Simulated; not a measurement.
# A convergence test on HfO2 (P2_1/c): k mesh of the density

Wanted: the cheapest k mesh of the density that holds the PBE gap of HfO2 (P2_1/c).

Main program and level: unnamed code; DFT, PBE, plane waves, PAW.

## (1) Set-up

The structure is monoclinic, space group P2_1/c (No. 14). The conventional cell has a = 5.118 Å, b = 5.186 Å, c = 5.284 Å, α = 90.00°, β = 99.35°, γ = 90.00°. Nearest to Hf lie 7 O at 2.03 to 2.25 Å. Nearest to O lie 4 Hf at 2.14 to 2.25 Å. Nearest to O lie 3 Hf at 2.03 to 2.12 Å. Farther neighbours and most contacts between anions are not listed.

The cell and positions come from the Crystallography Open Database and are kept as given unless a step says otherwise. Spin-orbit coupling is left out unless a step names it. The default PAW set here is soft_2. Its files were made with PBE.

## (2) k mesh of the density: 2×2×2

The input, input.yaml:

```yaml
crystal:
  lattice:
    - [5.118, 0.0, 0.0]
    - [0.0, 5.1857, 0.0]
    - [-0.8586630598, 0.0, 5.2138671406]
  atoms:
    - { symbol: Hf, position: [0.2755, 0.0397, 0.208] }
    - { symbol: Hf, position: [0.7245, 0.5397, 0.292] }
    - { symbol: Hf, position: [0.7245, 0.9603, 0.792] }
    - { symbol: Hf, position: [0.2755, 0.4603, 0.708] }
    - { symbol: O, position: [0.4487, 0.7581, 0.4801] }
    - { symbol: O, position: [0.5513, 0.2581, 0.0199] }
    - { symbol: O, position: [0.5513, 0.2419, 0.5199] }
    - { symbol: O, position: [0.4487, 0.7419, 0.9801] }
    - { symbol: O, position: [0.0742, 0.3316, 0.3467] }
    - { symbol: O, position: [0.9258, 0.8316, 0.1533] }
    - { symbol: O, position: [0.9258, 0.6684, 0.6533] }
    - { symbol: O, position: [0.0742, 0.1684, 0.8467] }
kpoints:
  mp_grid: { grid: [2, 2, 2] }
  band_path:
    path:
      - [0.0, 0.0, 0.0]
      - [0.0, 0.5, 0.0]
      - [0.0, 0.5, 0.5]
      - [0.0, 0.0, 0.5]
      - [-0.5, 0.0, 0.5]
      - [-0.5, 0.5, 0.5]
      - [-0.5, 0.5, 0.0]
      - [-0.5, 0.0, 0.0]
    npoints: 1
hamiltonian:
  xc: pbe
scf:
  occupations: { method: fixed }
  n_extra_bands: 8
output:
  eigenvalues: true
  forces: true
  stress: true
```

The run is started by

```
$ dft run input.yaml --threads 3 --pin off --max-ram 92160MiB --backend cuda --events-out ev --progress --plain --runs-dir out --devices 1 --max-vram 13GiB
```

Numbers of over 12 decimals in the logs are rounded to 6 here.

Log:

```text
scf.n_extra_bands = 8 over 76 filled bands (N_el = 152.0): the run solves 84 bands
GPUs: using 1 of 1 available (devices: 1).
Engine: dft, x86_64-unknown-linux-gnu
Pseudopotentials: kind: paw
Pseudopotential: Hf, paw, valence charge 26, recommended cutoff 420 eV (normal), Hf.paw
Pseudopotential: O, paw, valence charge 6, recommended cutoff 420 eV (normal), O.paw
Functional definition: PBE
  parameter kappa = 0.804
  parameter beta = 0.066725
  exchange = pbe_x(kappa = kappa, mu = beta*pi^2/3)
  correlation = pbe_c(beta = beta)
device memory: the entry about to start is reckoned to put 4.2 GiB on a device that reports 46.3 GiB free (of which the cap on the GPU budget leaves the run 13.0 GiB)
GPU FFT provider: cuFFT
GPU libraries: cuBLAS 13.8.2, cuFFT 12.4.0, cuSOLVER 12.3.4
Crystal: 12 atoms, lattice volume = 138.378 Å³
Basis set: ecut = 420 eV, 2699 PW (Γ), exchange–correlation on 72×72×72 points (8 copies of the dense FFT grid, shifted against one another)
Bands: 84, of which v1, the nominal top of the filled ones, is band 76 counted from 1 (75 counted from 0)
Symmetry: 4 space group operations
Space group: P21/c (ITA 14), of the structure as read, at distance tolerance 5.2e-5 Å
k-points: 8
Non-local potential: Hf, projectors of the file, l = 0: 3, l = 1: 2, l = 2: 2, l = 3: 3
Non-local potential: O, projectors of the file, l = 0: 2, l = 1: 2, l = 2: 1
PAW form: soft (Blöchl's): semilocal exchange-correlation on the pseudo side does not see the compensation charge
PAW one-centre angular grid: Hf, 590 points (default); XC on 64 Gauss nodes
PAW one-centre angular grid: O, 110 points (default); XC on 64 Gauss nodes
Initial density: superposition of atomic densities (neutral atoms: chi_scale 0, normalization atom), corrected by the library's trained network
Initial wavefunctions: pseudopotential atomic-orbital guess
GPU buffer pool allocated for 46656 grid points (all kernels)
GPU transforms: local potential and band sums: pruned to the plane-wave sphere, on 36×36×36
Functional: x = pbe(κ = 0.804, μ = 0.219515), c = pbe(β = 0.066725)
SCF iter   1: F=—  HF=-67446.592899 eV  |F-HF|=—  |Δ(HF+E_count)|=         —  Δρ=2.89e-3  dr2=4.70e-3  ethr=1.77e-3  ⟨swp⟩=4.1  Hψ=1963  notcnv=0  defer=38
preconditioner: auto → Resta (q_TF=auto, 2.771 Å⁻¹)  ε∞=5.9  [insulator: Δε(μ)=4.167 eV  Ē_g=17.093 eV  n_scr=52 (ndim 8)  ℏωp=37.9 eV  f_vac=0.076  ε∞_Penn≈5.9]
SCF iter   2: F=—  HF=-67446.594217 eV  |F-HF|=—  |Δ(HF+E_count)|=   1.32e-3  Δρ=1.50e-3  dr2=1.08e-3  ethr=3.09e-6  ⟨swp⟩=2.0  Hψ=1396  notcnv=0  defer=48
SCF iter   3: F=—  HF=-67446.595400 eV  |F-HF|=—  |Δ(HF+E_count)|=   1.18e-3  Δρ=5.36e-4  dr2=2.59e-4  ethr=7.10e-7  ⟨swp⟩=2.0  Hψ=1113  notcnv=0  defer=48
SCF iter   4: F=—  HF=-67446.595797 eV  |F-HF|=—  |Δ(HF+E_count)|=   3.98e-4  Δρ=1.10e-4  dr2=1.71e-5  ethr=1.71e-7  ⟨swp⟩=2.0  Hψ=1127  notcnv=0  defer=31
SCF iter   5: F=—  HF=-67446.595843 eV  |F-HF|=—  |Δ(HF+E_count)|=   4.59e-5  Δρ=5.83e-5  dr2=4.76e-6  ethr=1.12e-8  ⟨swp⟩=2.0  Hψ=1254  notcnv=0  defer=26
SCF iter   6: F=—  HF=-67446.595843 eV  |F-HF|=—  |Δ(HF+E_count)|=   3.68e-7  Δρ=2.20e-5  dr2=7.80e-7  ethr=3.13e-9  ⟨swp⟩=2.0  Hψ=1254  notcnv=0  defer=26
SCF iter   7: F=—  HF=-67446.595843 eV  |F-HF|=—  |Δ(HF+E_count)|=   1.80e-7  Δρ=8.57e-6  dr2=1.04e-7  ethr=5.13e-10  ⟨swp⟩=2.0  Hψ=1070  notcnv=0  defer=26
SCF iter   8: F=-67446.595843 eV  HF=-67446.595843 eV  |F-HF|=2.71e-8  |Δ(HF+E_count)|=   1.68e-7  Δρ=6.72e-6  dr2=5.33e-8  ethr=6.58e-11  ⟨swp⟩=10.1  Hψ=3052  notcnv=0
SCF 1 converged in 8 iterations: F = -67446.595843 eV  dr2 = 5.33e-8
[...]
device memory: the entry about to start is reckoned to put 3.1 GiB on a device that reports 42.4 GiB free (of which the cap on the GPU budget leaves the run 13.0 GiB)
NSCF: frozen V_eff on 8 k-points
SCF converged after 8 iterations
Free energy (F): -67446.595843 eV
Harris-Foulkes:  -67446.595843 eV  (|F-HF|=2.71e-8)
Internal energy: -67446.595843 eV  (E = F + TS)
E sigma→0 (E₀):  -67446.595843 eV
Fermi energy:    14.125075 eV
--- Per-component energies (eV) ---
  E_band       = 13.709715
  E_kinetic    = 3092.579684
  E_local      = -24596.134957  (includes V_loc(G=0)·N_el)
  E_nonlocal   = -4587.006406
  E_hartree    = 11256.643778
  E_xc         = -1792.268571
  E_vxc        = -1820.663122  (∫ρ·V_xc dr)
  E_paw        = -28975.067406  (= ΣΔE_a)
  E_vpaw       = 5411.645791  (= ΣTr[D̂ρ^β])
  E_aug_tail   = 0.019886  (compensation charges beyond the density's cutoff)
  E_ewald      = -21845.361851
  E_smearing   = -0.000000  (= −TS)
  E_closure    = -0.000000  (closes the sum)
  Σ components = -67446.595843   (vs F -67446.595843, Δ=0.00e0)
--- Forces (eV/Å), atoms counted from 1 ---
  atom   1  Hf     0.19567312     0.00394727     0.08822307
  atom   2  Hf    -0.19567312     0.00394727    -0.08822307
  atom   3  Hf    -0.19567312    -0.00394727    -0.08822307
  atom   4  Hf     0.19567312    -0.00394727     0.08822307
  atom   5  O     -0.16011999    -0.02949051    -0.07655901
  atom   6  O      0.16011999    -0.02949051     0.07655901
  atom   7  O      0.16011999     0.02949051     0.07655901
  atom   8  O     -0.16011999     0.02949051    -0.07655901
  atom   9  O     -0.41465160     0.18792839    -0.15610018
  atom  10  O      0.41465160     0.18792839     0.15610018
  atom  11  O      0.41465160    -0.18792839     0.15610018
  atom  12  O     -0.41465160    -0.18792839    -0.15610018
  max |Σ_I F_I| component: 5.55e-17 eV/Å
--- Stress (GPa, compression-positive) ---
        5.826778      -0.000000       0.397275
       -0.000000       5.188558       0.000000
        0.397275       0.000000       6.689828
  P = ⅓ Tr σ = 5.9017 GPa (59.017 kbar)
--- Band table (eV; the first three rows and the last of 8) ---
  k-point 0: bands = [... 72 lower, 13.6314, 13.6482, 13.9860, 14.1251, 18.7068, 19.2721, 19.4481, 19.6685, ... 4 higher]
  k-point 1: bands = [... 72 lower, 13.3409, 13.3409, 13.6590, 13.6590, 18.9547, 18.9547, 19.3958, 19.3958, ... 4 higher]
  k-point 2: bands = [... 72 lower, 13.3429, 13.3429, 13.7192, 13.7192, 19.2602, 19.2602, 19.7511, 19.7511, ... 4 higher]
  k-point 7: bands = [... 72 lower, 13.1228, 13.1228, 13.4140, 13.4140, 18.7643, 18.7643, 19.4667, 19.4667, ... 4 higher]
```

Run time: 6 s. Hardware: 1 × NVIDIA H100 80GB HBM3 (shared by 6 runs) with 3 threads of AMD EPYC 7R13 (Zen 3), shared host; peak memory 0.92 GiB.

The column dr2 measures how far the density is from self-consistency, as an energy; F and HF (Harris–Foulkes) agree once it is small.

Numbers from this step:

* pressure: 5.902 GPa
* gap: 4.151 eV
* valence top at: Γ
* conduction bottom at: Y_2
* least direct gap: 4.244 eV

The gap is indirect, with the least direct gap 0.09 eV higher.

## (3) k mesh of the density: 4×4×4 (the default)

Changes to input.yaml since step 2:

```diff
@@ -19,3 +19,3 @@
 kpoints:
-  mp_grid: { grid: [2, 2, 2] }
+  mp_grid: { grid: [4, 4, 4] }
   band_path:
@@ -26,7 +26,10 @@
       - [0.0, 0.0, 0.5]
+      - [0.0, 0.0, 0.0]
       - [-0.5, 0.0, 0.5]
       - [-0.5, 0.5, 0.5]
+      - [0.0, 0.5, 0.0]
       - [-0.5, 0.5, 0.0]
       - [-0.5, 0.0, 0.0]
-    npoints: 1
+      - [0.0, 0.0, 0.0]
+    npoints: 10
 hamiltonian:
@@ -34,3 +37,3 @@
 scf:
-  occupations: { method: fixed }
+  occupations: { method: fermi_dirac, width: 0.02 }
   n_extra_bands: 8
@@ -40 +43,5 @@
   stress: true
+  write_density: true
+  write_potential: true
+  elf: true
+  volumetric_format: npy
```

Log:

```text
[...]
GPUs: using 1 of 1 available (devices: 1).
[...]
GPU FFT provider: cuFFT
GPU libraries: cuBLAS 13.8.2, cuFFT 12.4.0, cuSOLVER 12.3.4
Crystal: 12 atoms, lattice volume = 138.378 Å³
Basis set: ecut = 420 eV, 2699 PW (Γ), exchange–correlation on 72×72×72 points (8 copies of the dense FFT grid, shifted against one another)
[...]
k-point 0: bands = [... 72 lower, 13.6273, 13.6436, 13.9810, 14.1213, 18.7055, 19.2716, 19.4465, 19.6676, ... 4 higher]
  k-point 1: bands = [... 72 lower, 13.3521, 13.5689, 13.8026, 13.9106, 18.7944, 19.1417, 19.2697, 19.7014, ... 4 higher]
  k-point 2: bands = [... 72 lower, 13.3361, 13.3361, 13.6546, 13.6546, 18.9531, 18.9531, 19.3950, 19.3950, ... 4 higher]
  k-point 29: bands = [... 72 lower, 13.1185, 13.1185, 13.4101, 13.4101, 18.7628, 18.7628, 19.4657, 19.4657, ... 4 higher]
[key lines of the parts left out:]
SCF converged after 7 iterations
Free energy (F): -67446.631374 eV
Fermi energy:    16.200224 eV
P = ⅓ Tr σ = 5.8656 GPa (58.656 kbar)
```

Run time: 9 s. Hardware: 1 × NVIDIA H100 80GB HBM3 (shared by 6 runs) with 3 threads; peak memory 1 GiB.

Numbers from this step:

```yaml
pressure: 5.866 GPa
gap: 4.154 eV
valence_top_at: Γ
conduction_bottom_at: Y_2
least_direct_gap: 4.247 eV
```

The gap is 4.154 eV, +0.003 eV from the run before at this level.

## (4) k mesh of the density: 8×8×8

Changes to input.yaml since step 3:

```diff
@@ -19,3 +19,3 @@
 kpoints:
-  mp_grid: { grid: [4, 4, 4] }
+  mp_grid: { grid: [8, 8, 8] }
   band_path:
@@ -26,10 +26,7 @@
       - [0.0, 0.0, 0.5]
-      - [0.0, 0.0, 0.0]
       - [-0.5, 0.0, 0.5]
       - [-0.5, 0.5, 0.5]
-      - [0.0, 0.5, 0.0]
       - [-0.5, 0.5, 0.0]
       - [-0.5, 0.0, 0.0]
-      - [0.0, 0.0, 0.0]
-    npoints: 10
+    npoints: 1
 hamiltonian:
@@ -37,3 +34,3 @@
 scf:
-  occupations: { method: fermi_dirac, width: 0.02 }
+  occupations: { method: fixed }
   n_extra_bands: 8
```

Log:

```text
[...]
GPUs: using 1 of 1 available (devices: 1).
[...]
GPU FFT provider: cuFFT
GPU libraries: cuBLAS 13.8.2, cuFFT 12.4.0, cuSOLVER 12.3.4
Crystal: 12 atoms, lattice volume = 138.378 Å³
Basis set: ecut = 420 eV, 2699 PW (Γ), exchange–correlation on 72×72×72 points (8 copies of the dense FFT grid, shifted against one another)
[...]
k-point 0: bands = [... 72 lower, 13.6273, 13.6436, 13.9810, 14.1212, 18.7055, 19.2716, 19.4465, 19.6675, ... 4 higher]
  k-point 1: bands = [... 72 lower, 13.5119, 13.6224, 13.9177, 14.0728, 18.7330, 19.2620, 19.2946, 19.7995, ... 4 higher]
  k-point 2: bands = [... 72 lower, 13.3521, 13.5689, 13.8026, 13.9106, 18.7944, 19.1417, 19.2697, 19.7014, ... 4 higher]
  k-point 169: bands = [... 72 lower, 13.1184, 13.1184, 13.4100, 13.4100, 18.7628, 18.7628, 19.4657, 19.4657, ... 4 higher]
[key lines of the parts left out:]
SCF converged after 8 iterations
Free energy (F): -67446.631309 eV
Fermi energy:    14.121237 eV
P = ⅓ Tr σ = 5.8656 GPa (58.656 kbar)
```

Run time: 31 s. Hardware: 1 × NVIDIA H100 80GB HBM3 (shared by 6 runs) with 3 threads; peak memory 1.5 GiB.

Numbers from this step:

* pressure: 5.866 GPa
* gap: 4.154 eV
* valence top at: Γ
* conduction bottom at: Y_2
* least direct gap: 4.232 eV

The gap is 4.154 eV, as in the run before at this level.

## (5) The series

Differences are against the last row; a negative gap means that bands overlap, and a run with a band path holds that path's time. Times are wall times on 1 × NVIDIA H100 80GB HBM3 (shared by 6 runs) with 3 threads of AMD EPYC 7R13 (Zen 3), shared host, good to a factor of about two.

```csv
k mesh of the density,gap (eV),direct gap (eV),gap error (eV),energy error (meV/atom),irreducible k,time
2×2×2,4.151,4.244,−0.003,+3.0,8,6 s
4×4×4,4.154,4.247,+0.000,+0.0,30,9 s
8×8×8,4.154,4.232,+0.000,+0.0,170,31 s
```

## (6) What came out

```json
{
 "2×2×2": "4.151 eV",
 "4×4×4": "4.154 eV",
 "8×8×8": "4.154 eV"
}
```

The gap holds to 0.02 eV from 2×2×2 on, the cheapest setting tried. At 2×2×2 the gap is off by −0.003 eV and the energy by +3 meV/atom. The gap is read over the mesh and added points near the edges, so meshes differ mainly through the density and, for a hybrid, the exchange operator.

[Paths, hosts, dates, memory and timing lines, banners, echoed tables and standing remarks are left out of the program output.]

[Logs are printed without paths, hosts, clocks, repeated set-up lines and the standing remarks that a program may print on its own settings, such as how far it seeks lower states.]

[Runs of the session that timed out or met a known fault of the program may be left out.]

[Cells called generated may have been cut or substituted from an entry of the Crystallography Open Database or the Materials Project.]

[Hosts, paths, dates, database ids (printed as entryN), source tags and the programs' standing remarks are cut or masked in the printed files.]
